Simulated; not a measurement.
# S_i (8-fold void) in MgS (Fm-3m), charge +1, part 2 of 2

Aim: the structure, spin and electronic states of S_i (8-fold void) in MgS (Fm-3m) with charge +1. The model is a cell of 54 host atoms with 1 S put in.

Plane-wave PAW DFT, PBEsol; relaxation and single points of a defect supercell at fixed charge in a uniform background.

So far: The structure; Relaxing the atoms, PBEsol.

**3. Levels and charges at this geometry**

Level of this step: plane-wave PAW DFT, PBEsol; single point of a charged defect supercell on the structure relaxed with PBEsol.

Defect states can disperse in a cell of this size, so the energy is taken again at a 2×2×2 shifted mesh, on the relaxed structure. This run also reports how far each state near the gap is spread, and the spin density at the nuclei.

The sampling is now a 2×2×2 shifted mesh.

qp1_M1.point/input.yaml

```yaml
crystal:
  checkpoint: "../qp1_M1.relax.run"
  host: checkpoint
total_charge: 1
basis:
  ecutwfc: 420
  xc_grid: 2
hamiltonian:
  xc: pbesol
kpoints:
  mp_grid: { grid: [2, 2, 2], shift: [0.5, 0.5, 0.5] }
magnetization:
  spin_polarized: true
  initial_magnetization: 1
  spin_locking: { lock_magnetization: hard }
scf:
  occupations: { method: fermi_dirac, width: 0.01 }
  max_iter: 60
output:
  forces: true
  eigenvalues: true
  charged_corrections:
    epsilon: 5.53
    static_epsilon: 14.81
    defect_position: [0.25, 0.25, 0.916667]
  eigenstates: { localisation: true }
  populations: true
  efg: {}
  band_densities: [{ bands: [v1, v1] }, { bands: [c1, c1] }]
  write_density: true
  write_potential: true
  volumetric_format: npy
checkpoint:
  read: "../qp1_M1.relax.run"
  write: "../qp1_M1.point.run"
  compress: false
  write_wavefunctions: false
  write_every: 100000
```

Command:

```bash
> dft run input.yaml --threads 4 --pin off --max-ram 7536MiB --backend cpu --events-out ev --progress --plain --runs-dir out
```

Numbers of over 12 decimals in the logs are rounded to 6 here.

The program printed:

```text
[...]
crystal.checkpoint: the structure is that of <dir>, a `relax` run, at its step 12: its result, under pbesol at a charge of 1 e; 55 atoms read, 0 with a starting moment; crystal.structure_sha256 for this input is
[...]
Crystal: 55 atoms, lattice volume = 939.229 Å³
Basis set: ecut = 420 eV, 18197 PW (Γ), exchange–correlation on 150×150×150 points (8 copies of the dense FFT grid, shifted against one another)
Bands: 274, of which v1, the nominal top of the filled ones, is band 219 counted from 1 (218 counted from 0)
Symmetry: 1 space group operations
[...]
k-points: 4 of 8 (time reversal used)
[...]
Stability of the state it starts from, as read at its close in the collinear treatment: not read negative (Ritz values of 1 − χ₀K, real part plus size of imaginary part, from 1.0 to 1.2, by its mixing steps under no symmetry); [...]
Starting moments: Σ|m| = 1 μB on 55 of 55 sites; this step starts from the density that it was given
[...]
iter 1 solved again at ethr=2.77e-5 eV; its pass at ethr=3.10e-3 eV (dr2=1.21e-1 eV) is discarded
[...]
SCF iter   7: F=-76487.210185 eV  HF=-76487.210185 eV  |F-HF|=1.63e-9  |Δ(HF+E_count)|=   5.61e-8  Δρ=5.31e-7 (↑5.31e-7 ↓5.11e-7)  dr2=8.84e-9  dr2_m=3.47e-10  M=1.000 μB ∫|m|=1.077 μB  ethr=2.29e-11  ⟨swp⟩=18.4  Hψ=17452  notcnv=0
SCF 1 converged in 7 iterations: F = -76487.210185 eV  dr2 = 8.84e-9
[...]
SCF converged after 7 iterations
[...]
Magnetization: 1.0000 μB (219.0000 up, 218.0000 down)
Absolute magnetization: 1.0743 μB (∫|ρ↑−ρ↓|, with the PAW one-centre terms)
[...]
Per-site moments (μB) at R_I (Å): [(0.00184303, 1.062425), (0.024433, 1.052583), (0.00108807, 1.052583), [... 52 left out ...]
Free energy (F): -76487.210185 eV
[...]
Internal energy: -76487.210183 eV  (E = F + TS)
E sigma→0 (E₀):  -76487.210184 eV
Entropy (-TS):   -0.000002 eV (-0.000 meV/atom)
Fermi energy:    7.050640 (↑ 8.398617, ↓ 7.001938) eV
[...]
--- Forces (eV/Å), atoms counted from 1 ---
  atom   1  Mg    -0.04589886    -0.01042218     0.03560098
  atom   2  S     -0.02936254    -0.00418471    -0.01717663
  [... 3 atoms left out ...]
  atom   6  S     -0.00963638    -0.01482399    -0.04101558
  atom   7  Mg    -0.07721182    -0.07427010    -0.01961011
  [... 4 atoms left out ...]
  atom  12  S     -0.47413925     0.47198334    -0.00140240
  [... 6 atoms left out ...]
  atom  19  Mg    -0.04448686    -0.03609136     0.01361882
  [... 4 atoms left out ...]
  atom  24  S      0.01573113    -0.01709574    -0.00313303
  atom  25  Mg    -0.02769089    -0.00333669     0.07999255
  [... 3 atoms left out ...]
  atom  29  Mg    -0.00029209     0.02385832    -0.07663342
  atom  30  S      0.01630379     0.00948583     0.05349911
  [... 24 atoms left out ...]
  atom  55  S      0.47480620    -0.46632972    -0.00524804
  max |Σ_I F_I| component: 7.95e-6 eV/Å
--- PAW observables at the nuclei: V_zz in 10²¹ V/m², potentials from the cell's mean, atoms counted from 1 ---
  [... 2 lines on atoms farther from the defect left out ...]
  atom   2  S  V_zz =    +0.876009   η = 0.5514   by run symmetry: allowed
            electrostatic potential = -1633.598132 V   contact ρ = 19697.206224 e/Å³   contact ρ_s (e/Å³): all electrons +0.068143, valence +0.077043
  [... 6 lines on atoms farther from the defect left out ...]
  atom   6  S  V_zz =    +0.983269   η = 0.8673   by run symmetry: allowed
[...]
atom   7  Mg V_zz =    +0.470792   η = 0.0902   by run symmetry: allowed
[...]
atom  12  S  V_zz =   +16.937414   η = 0.9523   by run symmetry: allowed
[...]
atom  19  Mg V_zz =    +0.097251   η = 0.2120   by run symmetry: allowed
[...]
atom  24  S  V_zz =    +1.080045   η = 0.8759   by run symmetry: allowed
[...]
atom  25  Mg V_zz =    -1.650119   η = 0.0841   by run symmetry: allowed
[...]
atom  29  Mg V_zz =    -1.653624   η = 0.0898   by run symmetry: allowed
[...]
atom  30  S  V_zz =    +0.985684   η = 0.8690   by run symmetry: allowed
[...]
atom  55  S  V_zz =   +16.869222   η = 0.9413   by run symmetry: allowed
[...]
--- Charged-cell corrections in eV (Makov–Payne, q = +1.000 e, ε = 5.530 of the electrons, 14.810 with the ions) ---
[...]
E_corr1          = +0.383983  (monopole, q²α_M/2εL)
  F Makov-Payne    = n/a  (the rows are of the electrons' constant alone; dft place-levels tells what screens the charge)
[...]
--- Band table (eV; the first three rows and the last of 8) ---
[...]
[... further k-points left out ...]
--- Löwdin populations: 55 sites ---
  site symbol       q [e]    m [muB]
     0     Mg      8.5600     0.0007
     1      S      7.2550     0.0314
  [... 3 atoms left out ...]
     5      S      7.2404     0.0531
     6     Mg      8.5497    -0.0017
  [... 4 atoms left out ...]
    11      S      6.4492     0.3235
  [... 6 atoms left out ...]
    18     Mg      8.5591     0.0003
  [... 4 atoms left out ...]
    23      S      7.2072    -0.0018
    24     Mg      8.5521    -0.0013
  [... 3 atoms left out ...]
    28     Mg      8.5521    -0.0013
    29      S      7.2403     0.0531
  [... 24 atoms left out ...]
    54      S      6.4552     0.3164
  spilling = 0.009754 (of n_electrons = 437.000000)
--- Band densities, each state counted as filled ---
  window                                       electrons  max residual (eV)  cut levels
  bands: [v1, v1]                    1.000000 + 1.000000             1.2e-4           0
  bands: [c1, c1]                    1.000000 + 1.000000             2.9e-4           0
```

Wall time 2.9 min (4 threads of Arm Neoverse V1, shared host); peak memory 5 GiB.

Reading the cycles: dr2 is the Hartree energy of the density residual (eV), the measure of convergence; HF is the Harris–Foulkes estimate of the energy, which meets the free energy F at convergence.

Under PBEsol at a 2×2×2 shifted mesh the largest force component on this structure is 0.47 eV/Å, so it isn't at rest in these settings.

States next to the filling edge at the first k-point, on the run's own zero (eigenstates.tsv). The participation number counts the atoms that a state is spread over, of 55; bands count from 0.

```
spin  band  energy (eV)  occupation  participation  largest share on  share
down   212        6.236        1.00           25.8               S42   0.07
down   213        6.243        1.00           26.3               S26   0.06
down   214        6.307        1.00           28.5               S40   0.05
down   215        6.360        1.00           31.0               S40   0.06
down   216        6.565        1.00           31.0               S42   0.05
down   217        6.633        1.00           33.2               S42   0.04
down   218        7.104        0.00            6.3               S12   0.26
down   219       10.183        0.00           32.9               Mg7   0.08
down   220       10.292        0.00           41.4              Mg39   0.06
down   221       10.404        0.00           34.5              Mg21   0.05
down   222       10.466        0.00           40.9              Mg37   0.05
  up   213        6.227        1.00           25.4               S36   0.08
  up   214        6.289        1.00           29.2               S40   0.05
  up   215        6.346        1.00           30.2               S40   0.06
  up   216        6.550        1.00           31.9               S42   0.05
  up   217        6.617        1.00           32.7               S42   0.04
  up   218        6.757        1.00            8.4               S12   0.21
  up   219       10.164        0.00           31.0               Mg7   0.09
  up   220       10.281        0.00           41.0              Mg39   0.06
  up   221       10.399        0.00           34.6              Mg21   0.05
  up   222       10.456        0.00           40.4              Mg37   0.05
  up   223       10.615        0.00           43.7              Mg11   0.05
```

Under PBEsol at the first k-point of a 2×2×2 shifted mesh, the highest filled state is spin up, spread over 8 of 55 atoms, and the lowest empty one, 0.35 eV above it, is spin down, spread over 6 of 55 atoms.

Valence electrons by atom (Löwdin), nearest atoms first, with the excess over far atoms of the same element, which can also hold differences between inequivalent host sites (the log counts sites from 0):

```
atom  distance from the centre (Å)  electrons  excess
 S55                          1.50      6.455  -0.810
  S6                          2.24      7.240  -0.025
 Mg7                          2.27      8.550  -0.007
  S2                          2.28      7.255  -0.010
Mg19                          2.29      8.559   0.002
 S24                          2.34      7.207  -0.058
Mg25                          2.49      8.552  -0.005
Mg29                          2.51      8.552  -0.005
```

The largest moments in the atoms' spheres: S12 0.16, S55 0.16, S18 0.04, S48 0.04, S6 0.04, S30 0.04 μB.

Contact couplings A = (2/3) μ0 ge μB gN μN ρs / (2S h), for each element's most abundant magnetic isotope:

```
atom  isotope  distance from the centre (Å)  contact spin density (e/Å³)  A (MHz)
 S12      33S                          3.10                        0.191      9.7
 S55      33S                          1.50                        0.186      9.4
 S18      33S                          5.60                        0.126      6.4
 S48      33S                          4.27                        0.125      6.4
 S30      33S                          4.26                        0.123      6.3
  S6      33S                          2.24                        0.123      6.2
 S16      33S                          5.62                       0.0696      3.5
 S44      33S                          4.29                       0.0691      3.5
 S28      33S                          4.28                       0.0688      3.5
  S2      33S                          2.28                       0.0681      3.5
```

Spin density in the bc plane at fractional x = 0.250, through the centre, with atoms of S within 0.45 Å of it.

Values in e/Å³, 13 rows by 16 columns, each cell a mean:
```
0.00 0.00 0.00 0.00 0.02 0.02 0.00 0.00 0.00 0.00 0.00 0.00 0.00 0.00 0.00 0.00
0.00 0.00 0.00 0.00 0.03 0.11 0.03 0.02 0.00 0.00 0.00 0.00 0.00 0.00 0.00 0.00
0.00 0.00 0.00 0.00 0.00 0.04 0.02 0.04 0.02 0.00 0.00 0.00 0.00 0.00 0.01 0.00
0.00 0.00 0.00 0.00 0.00 0.00 0.00 0.00 0.00 0.00 0.00 0.00 0.00 0.00 0.00 0.00
0.00 0.00 0.00 0.00 0.00 0.00 0.00 0.00 0.00 0.00 0.00 0.00 0.00 0.00 0.00 0.00
0.00 0.00 0.00 0.00 0.00 0.00 0.00 0.00 0.00 0.00 0.00 0.00 0.00 0.00 0.00 0.00
0.00 0.00 0.00 0.00 0.00 0.00 0.00 0.00 0.00 0.00 0.00 0.00 0.00 0.00 0.00 0.00
0.00 0.00 0.00 0.00 0.00 0.00 0.00 0.00 0.00 0.00 0.00 0.00 0.00 0.00 0.00 0.00
0.00 0.00 0.00 0.00 0.00 0.00 0.00 0.00 0.00 0.00 0.00 0.00 0.00 0.00 0.00 0.00
0.00 0.00 0.00 0.00 0.00 0.00 0.00 0.00 0.00 0.00 0.00 0.00 0.00 0.00 0.00 0.00
0.00 0.00 0.00 0.00 0.00 0.00 0.00 0.00 0.00 0.00 0.00 0.00 0.00 0.00 0.00 0.00
0.00 0.00 0.00 0.00 0.00 0.00 0.00 0.00 0.00 0.00 0.00 0.00 0.00 0.00 0.00 0.00
0.00 0.00 0.00 0.00 0.00 0.00 0.00 0.00 0.00 0.00 0.00 0.00 0.00 0.00 0.00 0.00
```
Columns run along b (11.0 Å), rows up along c (11.0 Å). Atoms in or near the plane, at fractional coordinates: S at (0.40, 0.83).

Electrostatic potential energy in the bc plane at fractional x = 0.250, through the centre, with atoms of S within 0.45 Å of it. With pseudopotentials it is smooth inside the atoms' cores, unlike the true potential.

Values in eV, 13 rows by 16 columns, each cell a mean:
```
  5   5   9  11   9   4   4   9  11  11   8   4   6  10  11  10
  9   2   4  10   9  -9 -13  -4   9  11  11   7   2   7  11  11
  7   0 -10   4   9   2 -11 -13   3   8   7   7  -4  -5   7   7
 -3   4   5   6   6   4   4   4   7   7   1   0   6   6   7   2
  1   3   9  10   8   3   4   9  11  10   6   0   5  10  11   7
  9   5   8  11  11   9   5   6  10  11  10   7   5   9  11  11
  8  -2  -8   6   9   8   3  -9   2   9   9   7  -6  -3   8   9
  0   5   0   4   5   0   4   2   2   6   2   3   4   0   6   2
 -4   2   9  10   8  -1  -2   7  10   9   3  -3   5   9  10   5
  7   5   9  11  10   8   5   7  10  11  10   6   6  10  11  10
  9  -1  -3   8   9   9   3  -5   6  10  10   7  -3   3  10  10
  5   3  -5   3   5   2   4  -4  -1   6   4   5   0  -4   6   5
 -4   3   8   9   8   3   3   8   9   8   0  -3   5   9   9   4
```
Columns run along b (11.0 Å; values clipped at the 3rd and 97th percentile), rows up along c (11.0 Å). Atoms in or near the plane, at fractional coordinates: S at (0.40, 0.83).

Valence density in the bc plane at fractional x = 0.250, through the centre, with atoms of S within 0.45 Å of it. It is the smooth field of the valence electrons, not physical close to the nuclei.

Ten even steps from '0' (0.0 e/Å³) to '9' (1.1 e/Å³), each cell a mean:
```
0110000001221000000000100000000
0111100002576310000001111000000
1234310013799841000001233210000
1257742102684584100001356631000
0147874211389796310001257763100
0124665210136875310000124653210
2111233210011232110001111232111
2210011100000000000001100000000
0110000000000000000000100000000
0111100000011110000000111000000
1234310000013432100001233210000
1257642000024675310001356631000
0247874200013687521001257863100
0124665310011356531000135664210
2111232211111123321111112232111
2210011000121000110001100011000
0110000000011000000000100000000
0111100000011110000001111000000
1234310000013432100001233210000
1257642100024675310001356631000
0146874200013687521001257763100
0124564210011356531000124654210
1111222210000122321111112232111
1110001000000000100001100011000
```
Columns run along b (11.0 Å), rows up along c (11.0 Å). Atoms in or near the plane, at fractional coordinates: S at (0.40, 0.83).

From the caveats of place-levels on the PBEsol run of this state at a 2×2×2 shifted mesh, each cut to its opening words:

- charge +1 (1 μB): its alignment with the host at atomic sites is doubtful: the mean over the far sites moves by +0.0583 eV from their farther parts to their nearer, more than [...]
- charge +1 (1 μB): its displacements don't fall off away from the defect: farther atoms stand 0.054 Å off the host's places

**4. Summary of results**

```yaml
charge: +1
total_moment: 1.00 μB, locked in the input
energy_gained_in_the_first_finished_relaxation_of_this_state_as_set_up: 6.59 eV, from the start as set up
largest_displacement_from_the_places_given_at_the_start: 1.49 Å
neighbours_of_s55: S 2.04, Mg 2.36, Mg 2.36, S 2.74, Mg 2.85, Mg 2.85 Å
correction_by_place_levels_image_charge_and_alignment_pbesol: 0.35 eV
highest_filled_state_at_the_first_k_point: spin up, spread over 8 of 55 atoms
lowest_empty_state_at_the_first_k_point: 0.35 eV above it, spin down, spread over 6 of 55 atoms
largest_moment_in_an_atom_s_sphere: 0.16 μB on S12; 1 other comes within a tenth of that
```

At charge +1 the cell relaxes by 6.59 eV from its start (a figure that depends in part on that start) in its first finished relaxation; after the last one (PBEsol) atoms stand up to 1.49 Å from the places given at the start; at the first k-point the highest filled state is spread over 8 of 55 atoms and the lowest empty one lies 0.35 eV above it. place-levels (PBEsol) holds charge +1 at 1 μB, and puts (+1/0) at 0.28 eV above the valence top, with a gap of 2.73 eV. The energy fell by 6.591 eV from the randomly displaced start; against the sites as typed, S55 ends farthest off, by 1.49 Å, once the mean shift is taken out. S55 ends 1.50 Å from where it was put, so the defect's name tells the start alone. Against a neutral run at the same places, place-levels reads the difference in charge as narrow (1.47 Å where it is widest against the cell, wide from 1.55 Å); the carrier so read can be that of either run. What this leaves open: PBEsol makes the gap too small and tends to spread out bound carriers; force components of up to 0.47 eV/Å remain in a run at the final settings.

[Logs are printed without paths, hosts, clocks, repeated set-up lines and the standing remarks that a program may print on its own settings, such as how far it seeks lower states.]

[Hosts, paths, dates, database ids (printed as entryN), source tags and the programs' standing remarks are cut or masked in the printed files.]

[A defect's name tells the site on which it was built; relaxed atoms can leave that site.]

[For some hosts the program warned that the k-mesh of the response run may be too coarse for force constants and the static dielectric constant; such warnings are not shown here.]
